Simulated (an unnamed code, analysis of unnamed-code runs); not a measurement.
# A defect in a sheet: Re_Se (site 2) in monolayer ReSe2, part 2 of 2

We look for the structure, spin, formation energy and gap states of neutral Re_Se (site 2) in monolayer ReSe2. Model: a cell of 48 host atoms with 1 Se taken out and 1 Re put in.

unnamed code; plane-wave PAW DFT, PBE; supercells relaxed in a periodic cell with vacuum, the primitive cell and the final single points with the Coulomb interaction cut along the normal.

So far, gap on the k-mesh (eV): step 4 (band edges against the vacuum level) 1.25.

**6. Energies and states on the vacuum scale**

Level of this step: plane-wave PAW DFT, PBE, Coulomb cut-off along the normal; single point of a defect in a monolayer on the structure relaxed with PBE; PAW set soft_1 (unnamed code).

Single points with the cut-off give energies without the images along the normal, and levels against the vacuum; the images in the plane remain.

The cell differs from the one that the last finished run ended in (c 18.000 → 34.000 Å).

File q0_M3.point.pbe/input.yaml:

```yaml
crystal:
  lattice:
    - [13.67514775, -0.05057213, 0.0]
    - [-6.54739877, 11.58370614, 0.0]
    - [0.0, 0.0, 34.0]
  atoms:
    - { symbol: Re, position: [0.00656069, 0.00198245, 0.50152819] }
    - { symbol: Re, position: [0.29860305, 0.30658596, 0.49452676] }
    - { symbol: Re, position: [0.49053195, 0.27917825, 0.49984994] }
[... 3 atom lines left out ...]
    - { symbol: Re, position: [0.41769088, 0.35161617, 0.55712939] }
[... 4 atom lines left out ...]
    - { symbol: Se, position: [0.21065768, 0.11930491, 0.53633331] }
[... 8 atom lines left out ...]
    - { symbol: Se, position: [0.45180584, 0.60201474, 0.54918524] }
[... 15 atom lines left out ...]
    - { symbol: Re, position: [0.50409099, 0.49825072, 0.49807553] }
[... 10 atom lines left out ...]
    - { symbol: Se, position: [0.69709948, 0.60591268, 0.5366158] }
  periodic: [true, true, false]
basis:
  ecutwfc: 420
  xc_grid: 2
hamiltonian:
  xc: pbe
  pseudopotentials: { kind: paw, paw: { folder: soft_1 } }
kpoints:
  mp_grid: { grid: [2, 2, 1] }
magnetization:
  spin_polarized: true
  initial_magnetization: 3
  spin_locking: { lock_magnetization: hard }
scf:
  occupations: { method: fermi_dirac, width: 0.01 }
  max_iter: 60
output:
  forces: true
  eigenvalues: true
  eigenstates: { localisation: true }
  populations: true
  band_densities: [{ bands: [v1, v1] }, { bands: [c1, c1] }]
  write_density: true
  write_potential: true
  volumetric_format: npy
checkpoint:
  write: "../q0_M3.point.pbe.run"
  compress: false
  write_wavefunctions: false
  write_every: 100000
```

Started as:

```bash
$ dft run input.yaml --threads 32 --pin off --max-ram 84787MiB --backend cuda --events-out ev --progress --plain --runs-dir out --max-vram 78GiB
```

The log of the run:

```text
[...]
Crystal: 48 atoms, lattice volume = 5374.644 Å³
Basis set: ecut = 420 eV, 105017 PW (Γ), exchange–correlation on 192×180×480 points (8 copies of the dense FFT grid, shifted against one another)
Bands: 453, of which v1, the nominal top of the filled ones, is band 376 counted from 1 (375 counted from 0)
[...]
k-points: 4
[...]
SCF iter   2: F=—  HF=-354328.394994 eV  |F-HF|=—  |Δ(HF+E_count)|=   1.15e-1  Δρ=6.37e-3 (↑6.37e-3 ↓6.28e-3)  dr2=5.76e0  dr2_m=6.08e-1  M=3.000 μB ∫|m|=3.147 μB  β_m=0.44  ethr=3.10e-3  ⟨swp⟩=3.4  H [...]
[...]
SCF iter  14: F=—  HF=-354333.088478 eV  |F-HF|=—  |Δ(HF+E_count)|=   8.17e-8  Δρ=7.20e-7 (↑7.20e-7 ↓6.90e-7)  dr2=7.39e-8  dr2_m=1.73e-8  M=3.000 μB ∫|m|=3.524 μB  β_m=0.54  ethr=7.80e-11  ⟨swp⟩=3.0  [...]
SCF iter  15: F=-354333.088478 eV  HF=-354333.088478 eV  |F-HF|=3.73e-9  |Δ(HF+E_count)|=   1.13e-7  Δρ=3.25e-7 (↑3.25e-7 ↓2.63e-7)  dr2=2.84e-8  dr2_m=1.94e-9  M=3.000 μB ∫|m|=3.524 μB  ethr=9.84e-12 [...]
SCF 1 converged in 15 iterations: F = -354333.088478 eV  dr2 = 2.84e-8
[...]
SCF converged after 15 iterations
[...]
--- Löwdin populations: 48 sites ---
[...]
spilling = 0.004543 (of n_electrons = 751.000000)
--- Band densities, each state counted as filled ---
[...]
```

Wall time 30 s (1 × NVIDIA GB200 with 32 threads of Arm Neoverse V2, shared host); peak memory 10 GiB; 5.4 min of CPU time.

With the cut-off the largest force on the relaxed structure is 0.019 eV/Å, so the structure stays at rest.

From eigenstates.tsv, first k-point; energies on the run's zero. The participation number counts the atoms that a state is spread over, of 48; bands count from 0.

| spin | band | energy (eV) | occupation | participation | largest share on | share |
| --- | --- | --- | --- | --- | --- | --- |
| down | 368 | -5.402 | 1.00 | 30.5 | Re13 | 0.06 |
| down | 369 | -5.386 | 1.00 | 28.5 | Re27 | 0.07 |
| down | 370 | -5.274 | 1.00 | 32.2 | Re40 | 0.06 |
| down | 371 | -5.162 | 1.00 | 25.8 | Re16 | 0.09 |
| down | 372 | -5.130 | 1.00 | 22.3 | Re7 | 0.10 |
| down | 373 | -5.005 | 1.00 | 27.0 | Re16 | 0.07 |
| down | 374 | -3.965 | 0.00 | 10.5 | Re7 | 0.27 |
| down | 375 | -3.829 | 0.00 | 26.9 | Re7 | 0.09 |
| down | 376 | -3.716 | 0.00 | 22.2 | Re7 | 0.13 |
| down | 377 | -3.665 | 0.00 | 13.8 | Re7 | 0.21 |
| down | 378 | -3.576 | 0.00 | 25.5 | Re7 | 0.10 |
| up | 371 | -5.236 | 1.00 | 24.6 | Re40 | 0.09 |
| up | 372 | -5.183 | 1.00 | 24.4 | Re39 | 0.08 |
| up | 373 | -5.130 | 1.00 | 23.7 | Re7 | 0.11 |
| up | 374 | -4.918 | 1.00 | 4.1 | Re7 | 0.46 |
| up | 375 | -4.865 | 1.00 | 4.7 | Re7 | 0.44 |
| up | 376 | -4.687 | 1.00 | 6.3 | Re7 | 0.36 |
| up | 377 | -3.921 | 0.00 | 17.9 | Re7 | 0.14 |
| up | 378 | -3.794 | 0.00 | 19.5 | Re7 | 0.12 |
| up | 379 | -3.706 | 0.00 | 28.1 | Re37 | 0.07 |
| up | 380 | -3.679 | 0.00 | 11.1 | Re7 | 0.26 |
| up | 381 | -3.588 | 0.00 | 24.9 | Re28 | 0.09 |

Under PBE at the first k-point of a 2×2×1 Γ-centred mesh, the highest filled state is spin up, spread over 6 of 48 atoms, and the lowest empty one, 0.72 eV above it, is spin down, spread over 11 of 48 atoms.

The largest moments in the atoms' spheres: Re7 1.79, Re2 0.04, Re1 0.04, Re15 0.03, Re25 0.02, Re26 0.02 μB.

Formation energy from total energies, with Se (trigonal (grey) selenium) and Re (hcp) as references:

```
total moment (μB)  formation energy (eV)
                1                   6.28
                3                   5.92
```

At the limits that the elements set: 5.33 eV (Re-rich) and 7.12 eV (Se-rich); other compounds of these elements are not counted.

Levels in the gap that spread over about a quarter of the atoms at most (wider ones, and those within about 0.1 eV of an edge, are left out):

| spin | occupation | above the perfect sheet's valence top (eV) | atoms it spreads over |
| --- | --- | --- | --- |
| up | 1.00 | 0.20 | 4.1 |
| up | 1.00 | 0.25 | 4.7 |
| up | 1.00 | 0.43 | 6.3 |

**7. What came out**

```yaml
valence_top_of_the_perfect_sheet_below_vacuum: 5.12 eV
gap_of_the_perfect_sheet_pbe_on_this_mesh_alone: 1.25 eV
largest_displacement_common_shift_taken_out: 0.17 Å
atoms_nearest_to_the_centre: Re 0.15, Re 2.51, Re 2.53, Re 2.61, Se 3.10, Se 3.19 Å
formation_energy_elements_as_references_pbe: 5.92 eV
moment_of_the_lowest_state_among_those_obtained: 3 μB
levels_over_0p1_ev_inside_the_gap_on_about_a_quarter_of_the_atoms_or_fewer: 3
further_levels_over_0p1_ev_inside_the_gap_spread_wider: 1
```

What this shows: Under PBE the neutral defect costs 5.92 eV against the perfect sheet and the elements' reference phases, lowest with the moment held at 3 μB; the state with 1 μB lies 0.36 eV higher. 3 localised Kohn–Sham levels lie inside the gap, counting those on about a quarter of the atoms or fewer and clear of the band edges; the highest filled one is 0.43 eV above the valence top. 1 more level lies inside the gap, spread over more atoms. Keep in mind: the images lie 13.3 Å apart in the plane; semilocal functionals make the gap too small and spread bound carriers; Kohn–Sham levels are not transition levels, and excitons, strong in sheets, are left out; spin–orbit coupling, which matters for the heavy atoms here, is left out; a free-standing sheet, no substrate.

[Logs are printed without paths, hosts, clocks, repeated set-up lines and the standing remarks that a program may print on its own settings, such as how far it seeks lower states.]

[Hosts, paths, dates, database ids (printed as entryN), source tags and the programs' standing remarks are cut or masked in the printed files.]

[Maps of the electrostatic potential energy from the unnamed code leave out the sawtooth potential of an applied field or a dipole correction, so their vacuum need not be flat.]
